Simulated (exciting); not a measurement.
Consider Ag2S, space group Cm.

```
Ag S
1.0
     3.51146   -2.36127    0.00000
     3.51146    2.36127    0.00000
    -0.01416    0.00000    7.43415
Ag S
4 2
Cartesian
  7.0042 0.0000 0.0071
  2.7629 0.0000 5.5672
  4.2252 0.0000 1.8681
  7.0129 0.0000 3.7249
  1.5239 0.0000 1.8642
  5.4635 0.0000 5.5760
```

Absorber: atom 1, with 2 S at 2.41 Å (linear, site symmetry m). Method: exciting, all-electron LAPW+lo, LDA, exchange and screened direct term (singlet BSE), 3×3×2 shifted k points, 41 conduction bands, |G+q| up to 3 bohr⁻¹ (2 in the exchange term), full RPA screening with nempty = 75, Lorentzian half width 1.2 eV.

Predict the Ag L₃ near-edge structure at this level.

Bound core exciton? Undecided on this mesh: the first bright state (over 5 % of the brightest) lies at 0.04 eV from the Kohn–Sham onset and at -0.43 eV from the lowest bare transition of its own mesh. Maxima (height): 0.9 eV (0.89), 7.9 eV (1.00) and 17.0 eV (0.82).

Energy from the Kohn–Sham onset, core level to the lowest empty state found on the meshes used; Im ε in relative units:

| E (eV) | Im ε |
| --- | --- |
| -10.5 | 0.03 |
| -10.0 | 0.03 |
| -9.5 | 0.03 |
| -9.0 | 0.03 |
| -8.5 | 0.04 |
| -8.0 | 0.04 |
| -7.5 | 0.04 |
| -7.0 | 0.05 |
| -6.5 | 0.05 |
| -6.0 | 0.06 |
| -5.5 | 0.06 |
| -5.0 | 0.07 |
| -4.5 | 0.08 |
| -4.0 | 0.10 |
| -3.5 | 0.11 |
| -3.0 | 0.14 |
| -2.5 | 0.17 |
| -2.0 | 0.22 |
| -1.5 | 0.30 |
| -1.0 | 0.42 |
| -0.5 | 0.59 |
| 0.0 | 0.77 |
| 0.5 | 0.87 |
| 1.0 | 0.89 |
| 1.5 | 0.86 |
| 2.0 | 0.83 |
| 2.5 | 0.81 |
| 3.0 | 0.80 |
| 3.5 | 0.78 |
| 4.0 | 0.75 |
| 4.5 | 0.74 |
| 5.0 | 0.74 |
| 5.5 | 0.75 |
| 6.0 | 0.78 |
| 6.5 | 0.83 |
| 7.0 | 0.90 |
| 7.5 | 0.98 |
| 8.0 | 1.00 |
| 8.5 | 0.98 |
| 9.0 | 0.96 |
| 9.5 | 0.93 |
| 10.0 | 0.89 |
| 10.5 | 0.85 |
| 11.0 | 0.82 |
| 11.5 | 0.79 |
| 12.0 | 0.77 |
| 12.5 | 0.75 |
| 13.0 | 0.73 |
| 13.5 | 0.72 |
| 14.0 | 0.72 |
| 14.5 | 0.74 |
| 15.0 | 0.77 |
| 15.5 | 0.79 |
| 16.0 | 0.80 |
| 16.5 | 0.81 |
| 17.0 | 0.82 |
| 17.5 | 0.81 |
| 18.0 | 0.80 |
| 18.5 | 0.79 |
| 19.0 | 0.77 |

With 18 k points the binding energies are rough, and fine structure above the first lines is partly noise of the mesh. Exchange and the short-range direct term aren't converged in the kernel cutoff. The zero comes from the unshifted 4×4×2 ground-state mesh; it is exact only where the band minimum lies on that mesh. The conduction states carry no spin here, so the exchange coupling to the spinor core hole is only partly held. This core level is treated alone, with no coupling to its spin–orbit partner. The structure is a Materials Project entry, computed there, and may be a hypothetical form.

What the underlying runs cost (exciting, LDA, LAPW, Ag2S, 6 atoms), all on 4 MPI ranks of Intel Xeon at 2.70GHz, shared host:

| run | k-mesh | empty bands | wall time |
| --- | --- | --- | --- |
| SCF | 4×4×2 | – | 1.7 min |
| core-level BSE, from stored matrix elements | 3×3×2 | 41 | 12 min |

Each time is that of one step. Some steps read the files of earlier runs, which need not all be listed here.

[Banner, clock and machine lines of the logs are left out without a mark of their own.]

[Logs are printed without paths, hosts, clocks, repeated set-up lines and the standing remarks that a program may print on its own settings, such as how far it seeks lower states.]

[Hosts, paths, dates, database ids (printed as entryN), source tags and the programs' standing remarks are cut or masked in the printed files.]
